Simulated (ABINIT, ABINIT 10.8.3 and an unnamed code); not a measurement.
**Do two plane-wave codes agree on HgO (P3_121)?**

Wanted: a cross-check of GW on HgO (P3_121) between programs and kinds of potentials.

Main program and level: ABINIT 10.8.3 and the unnamed code; PBEsol and many-body steps on it, plane waves.

Most raw output is cut from this account.

## (1) The starting structure

Symmetry: P3_121, No. 152, trigonal system. The conventional cell has a = 3.615 Å, b = 3.615 Å, c = 8.835 Å, α = 90.00°, β = 90.00°, γ = 120.00°. Hg has 2 O at 2.06 Å nearest. Nearest to O lie 2 Hg at 2.06 Å. Farther neighbours and most contacts between anions are not listed.

The cell and positions are those that the Materials Project relaxed with its own functionals (PBE, PBE+U or r2SCAN), kept fixed. Spin-orbit coupling is left out unless a step names it.

## (2) Empty states on the mesh, 3×3×2 mesh, 369 bands

This step: ABINIT 10.8.3; DFT, PBEsol, plane waves, norm-conserving pseudopotentials.

The sums over transitions need many empty states on a uniform mesh; this step solves for them.

run.abi reads:

```
acell 3*1.0 Angstrom
rprim 
  3.614986260917 0.000000000021 0.000000000000
  -1.807493130477 3.130669936275 0.000000000000
  0.000000000000 0.000000000000 8.835367634000
ntypat 2
znucl 80 8
natom 6
typat 1 1 1 2 2 2
xred 
  0.240272300000 0.240272300000 0.500000000000
  0.000000000000 0.759727700000 0.166666666667
  0.759727700000 -0.000000000000 0.833333333333
  0.540606440000 0.540606440000 0.000000000000
  0.000000000000 0.459393560000 0.666666666667
  0.459393560000 -0.000000000000 0.333333333333
pp_dirpath "pseudos"
pseudos "Hg.upf, O.upf"
ecut 36
ngkpt 3 3 2
nshiftk 1
shiftk 0 0 0
kptopt 1
chksymbreak 0
iscf -2
irdden 1
istwfk *1
nband 369
nbdbuf 32
tolwfr 1e-09
nstep 60
prtvol 0
indata_prefix "in"
outdata_prefix "out"
tmpdata_prefix "tmp"
```

The run is started by

```sh
> OMP_NUM_THREADS=1 mpirun -n 8 abinit run.abi > log
```

This step gave:

```yaml
gap: 1.331 eV
k_of_the_valence_top: 0.3333, 0, 0.5
k_of_the_conduction_bottom: 0, 0, 0
least_direct_gap: 1.362 eV
k_points_computed: 6
lowest_point_of_the_top_converged_band_above_the_valence_top: 111.2540 eV
```

On this mesh the gap is 1.331 eV.

The density comes from a self-consistent run that is not shown.

## (3) Screening, 3×3×2 mesh, 160 bands, screening to 141.5 eV

The RPA dielectric matrix is built and inverted for each q.

This step: RPA screening on PBEsol, plane waves, norm-conserving pseudopotentials.

run.abi: that of step 2 with these lines changed.

```diff
@@ -24,10 +24,11 @@
 chksymbreak 0
-iscf -2
-irdden 1
 istwfk *1
-nband 369
-nbdbuf 32
-tolwfr 1e-09
-nstep 60
-prtvol 0
+occopt 1
+irdwfk 1
+optdriver 3
+nband 160
+ecuteps 5.2
+inclvkb 2
+awtr 1
+symchi 1
 indata_prefix "in"
```

This step gave:

* ε∞ with local fields, on this mesh, along the program's q direction: 5.653
* the same without local fields: 6.690
* plasma frequency: 32.80 eV
* plane waves in the screening matrix: 413

Local fields lower ε∞ by 16 %. On a Γ-centred mesh this coarse the value itself is usually too large, while a short band sum pulls it down.

## (4) ABINIT, norm-conserving, Godby-Needs plasmon pole

The self-energy is evaluated for the states that the input lists, and the levels follow from it, in one-shot runs by the linearised quasiparticle equation.

This step: G0W0 on PBEsol, plane waves, norm-conserving pseudopotentials.

run.abi: that of step 3 with these lines changed.

```diff
@@ -27,8 +27,17 @@
 irdwfk 1
-optdriver 3
+optdriver 4
 nband 160
+gwcalctyp 0
+ecutsigx 36
+symsigma 1
+nkptgw 2
+kptgw 
+  0.3333333333 0.0000000000 0.5000000000
+  0.0000000000 0.0000000000 0.0000000000
+bdgw 
+  38 41
+  38 42
 ecuteps 5.2
-inclvkb 2
-awtr 1
-symchi 1
+irdscr 1
+ppmodel 1
 indata_prefix "in"
```

This step gave:

```yaml
g0w0_gap_on_the_points_computed: 2.351 eV
starting_gap_on_the_mesh: 1.331 eV
k_of_the_valence_top: 0, 0, 0
k_of_the_conduction_bottom: 0, 0, 0
z_at_the_valence_top: 0.776
z_at_the_conduction_bottom: 0.802
least_direct_g0w0_gap_on_the_computed_points: 2.351 eV
```

The gap on the mesh goes from 1.33 eV to 2.35 eV, a correction of +1.02 eV.

## (5) the unnamed code, norm-conserving, Godby-Needs plasmon pole

This step: unnamed code; G0W0 on PBEsol, plane waves, norm-conserving pseudopotentials.

G0W0 replaces the xc potential by the self-energy, built once from these orbitals. Only a window of levels is corrected, while the sums run over the empty bands that the input names.

input.yaml reads:

```yaml
crystal:
  lattice:
    - [3.6149862609, 0.0, 0.0]
    - [-1.8074931305, 3.1306699363, 0.0]
    - [0.0, 0.0, 8.835367634]
  atoms:
    - { symbol: Hg, position: [0.2402723, 0.2402723, 0.5] }
    - { symbol: Hg, position: [0.0, 0.7597277, 0.1666666667] }
    - { symbol: Hg, position: [0.7597277, 0.0, 0.8333333333] }
    - { symbol: O, position: [0.54060644, 0.54060644, 0.0] }
    - { symbol: O, position: [0.0, 0.45939356, 0.6666666667] }
    - { symbol: O, position: [0.45939356, 0.0, 0.3333333333] }
kpoints:
  mp_grid: { grid: [3, 3, 2] }
hamiltonian:
  xc: pbesol
  pseudopotentials: { kind: nc, accuracy: standard }
scf:
  occupations: { method: fixed }
gw:
  n_empty_bands: 121
  ecut_chi: 141.5
  qp_bands: [v2, c2]
  qp_kpoints: [[0.3333333333333, 0.0, 0.5], [0.0, 0.0, 0.0]]
  screening: { model: godby_needs }
  pair_densities: pseudo
  plasmon_pole_fit_frequency: 32.796
basis:
  ecutwfc: 979.61
```

The run is started by

```sh
> dft run input.yaml --threads 8 --pin off --max-ram 18432MiB --backend cpu --events-out ev --progress --plain --runs-dir out
```

Run time: 12 s. Hardware: 8 threads; peak memory 1.8 GiB.

This step gave:

```yaml
g0w0_gap_on_the_points_computed: 2.420 eV
starting_gap_on_the_mesh: 1.328 eV
z_at_the_valence_top: 0.7699
z_at_the_conduction_bottom: 0.7940
k_of_the_valence_top: 0, 0, 0
k_of_the_conduction_bottom: 0, 0, 0
gap_by_the_linearised_equation: 2.422 eV
```

Against G0W0 in ABINIT (3×3×2 mesh, 160 bands, screening to 141.5 eV, Godby-Needs plasmon pole), the gap moves by +0.069 eV.

## (6) the unnamed code, PAW, contour deformation

This step: G0W0 on PBEsol, plane waves, PAW.

input.yaml: that of step 5 with these lines changed.

```diff
@@ -16,3 +16,2 @@
   xc: pbesol
-  pseudopotentials: { kind: nc, accuracy: standard }
 scf:
@@ -24,6 +23,2 @@
   qp_kpoints: [[0.3333333333333, 0.0, 0.5], [0.0, 0.0, 0.0]]
-  screening: { model: godby_needs }
-  pair_densities: pseudo
-  plasmon_pole_fit_frequency: 32.796
-basis:
-  ecutwfc: 979.61
+  screening: { model: contour_deformation }
```

The job ended after 10 s (8 threads; peak memory 0.89 GiB; 68 s of CPU time).

This step gave:

```yaml
g0w0_gap_on_the_points_computed: 2.371 eV
starting_gap_on_the_mesh: 1.353 eV
z_at_the_valence_top: 0.7042
z_at_the_conduction_bottom: 0.7485
k_of_the_valence_top: 0, 0, 0
k_of_the_conduction_bottom: 0, 0, 0
gap_by_the_linearised_equation: 2.380 eV
```

Against G0W0 in ABINIT (3×3×2 mesh, 160 bands, screening to 141.5 eV, Godby-Needs plasmon pole), the gap moves by +0.020 eV.

## (7) the unnamed code, norm-conserving, contour deformation

This step: G0W0 on PBEsol, plane waves, norm-conserving pseudopotentials.

input.yaml: that of step 6 with these lines changed.

```diff
@@ -16,2 +16,3 @@
   xc: pbesol
+  pseudopotentials: { kind: nc, accuracy: standard }
 scf:
@@ -24 +25,4 @@
   screening: { model: contour_deformation }
+  pair_densities: pseudo
+basis:
+  ecutwfc: 979.61
```

Wall time 18 s (8 threads); peak memory 1.8 GiB.

Numbers from this step:

- G0W0 gap on the points computed: 2.354 eV
- starting gap on the mesh: 1.328 eV
- k of the valence top: 0, 0, 0
- k of the conduction bottom: 0, 0, 0
- gap by the linearised equation: 2.363 eV

Against G0W0 in the unnamed code (3×3×2 mesh, 160 bands, screening to 141.5 eV, contour deformation), the gap moves by −0.017 eV.

## (8) The runs together

Times are wall times on the hardware named with each run, good to a factor of about two.

| run | mesh | bands | screening cutoff (eV) | DFT gap (eV) | gap on the mesh (eV) | direct (eV) | ε∞ used | time |
| --- | --- | --- | --- | --- | --- | --- | --- | --- |
| ABINIT, norm-conserving, Godby-Needs plasmon pole | 3×3×2 | 160 | 141.5 | 1.331 | 2.351 | 2.351 | 5.65 | - |
| unnamed code, norm-conserving, Godby-Needs plasmon pole | 3×3×2 | 160 | 141.5 | 1.328 | 2.420 | - | 6.03 | 12 s |
| unnamed code, PAW, contour deformation | 3×3×2 | 160 | 141.5 | 1.353 | 2.371 | - | 6.02 | 10 s |
| unnamed code, norm-conserving, contour deformation | 3×3×2 | 160 | 141.5 | 1.328 | 2.354 | - | 6.03 | 18 s |

## (9) Summary of results

```json
{"ABINIT, norm-conserving, Godby-Needs plasmon pole": "2.351 eV", "unnamed code, norm-conserving, Godby-Needs plasmon pole": "2.420 eV", "unnamed code, PAW, contour deformation": "2.371 eV", "unnamed code, norm-conserving, contour deformation": "2.354 eV", "known limits": "not at the basis limit; d shell near the gap, gap tends to lie low; no spin-orbit coupling; coarse k mesh"}
```

What this shows: unnamed code, norm-conserving, Godby-Needs plasmon pole lies +0.069 eV from ABINIT, norm-conserving, Godby-Needs plasmon pole; the starts differ by −0.004 eV and the shifts by +0.073 eV. The unnamed code, PAW, contour deformation lies +0.020 eV from ABINIT, norm-conserving, Godby-Needs plasmon pole; the starts differ by +0.022 eV and the shifts by −0.002 eV. The unnamed code solves the quasiparticle equation for its root while ABINIT linearises it; linearised, the unnamed code gives 2.380 eV, +0.029 eV from ABINIT. The unnamed code, norm-conserving, contour deformation lies +0.003 eV from ABINIT, norm-conserving, Godby-Needs plasmon pole; the starts differ by −0.004 eV and the shifts by +0.006 eV. The unnamed code solves the quasiparticle equation for its root while ABINIT linearises it; linearised, the unnamed code gives 2.363 eV, +0.012 eV from ABINIT. Rows with PAW differ in potentials and in the treatment of core-valence exchange; only pairs with norm-conserving files and the same frequency model test the programs themselves. The unnamed code builds its density on the GW mesh itself and its time holds the whole chain; ABINIT read a density from a denser mesh. Bands and cutoff are finite, so the gap is not at the basis limit. The miss can reach some tenths of an eV and take either sign; the mesh is an error of its own. In the G0W0 runs levels were corrected at 2 k points alone, so a gap called «on the mesh» is the least over those, and an edge elsewhere would be missed. A denser mesh or path gives a starting gap of 1.21 eV: the GW mesh misses a band edge, so its gaps are not the fundamental one. The 3×3×2 mesh is coarse for this cell (its supercell is 11 Å along the shortest edge). The RPA ε∞ on it, from the PBEsol start, is 5.42 and 7.23; such meshes misread the long-range screening, most where the gap is narrow. A d shell, filled or nearly so, lies near the gap. One-shot GW converges very slowly in bands there, not always from below, and on a semilocal start the gap tends to come out low; starts rich in exact exchange can overshoot instead. The many-body steps are scalar-relativistic: spin-orbit coupling is not in them.

[Paths, hosts, dates, memory and timing lines, banners, echoed tables and standing remarks are left out of the program output.]

[Logs are printed without paths, hosts, clocks, repeated set-up lines and the standing remarks that a program may print on its own settings, such as how far it seeks lower states.]

[Runs of the session that timed out or met a known fault of the program may be left out.]

[Hosts, paths, dates, database ids (printed as entryN), source tags and the programs' standing remarks are cut or masked in the printed files.]

[G0W0 gaps are taken among the corrected bands and points alone; a level outside them can change the order at an edge.]

[Where the unnamed code stands beside ABINIT at settings called matched, ABINIT's density can come from a denser mesh and the files from another edition; pairs whose starting gaps differed by over 0.03 eV were left out, so agreement reads better than it is.]
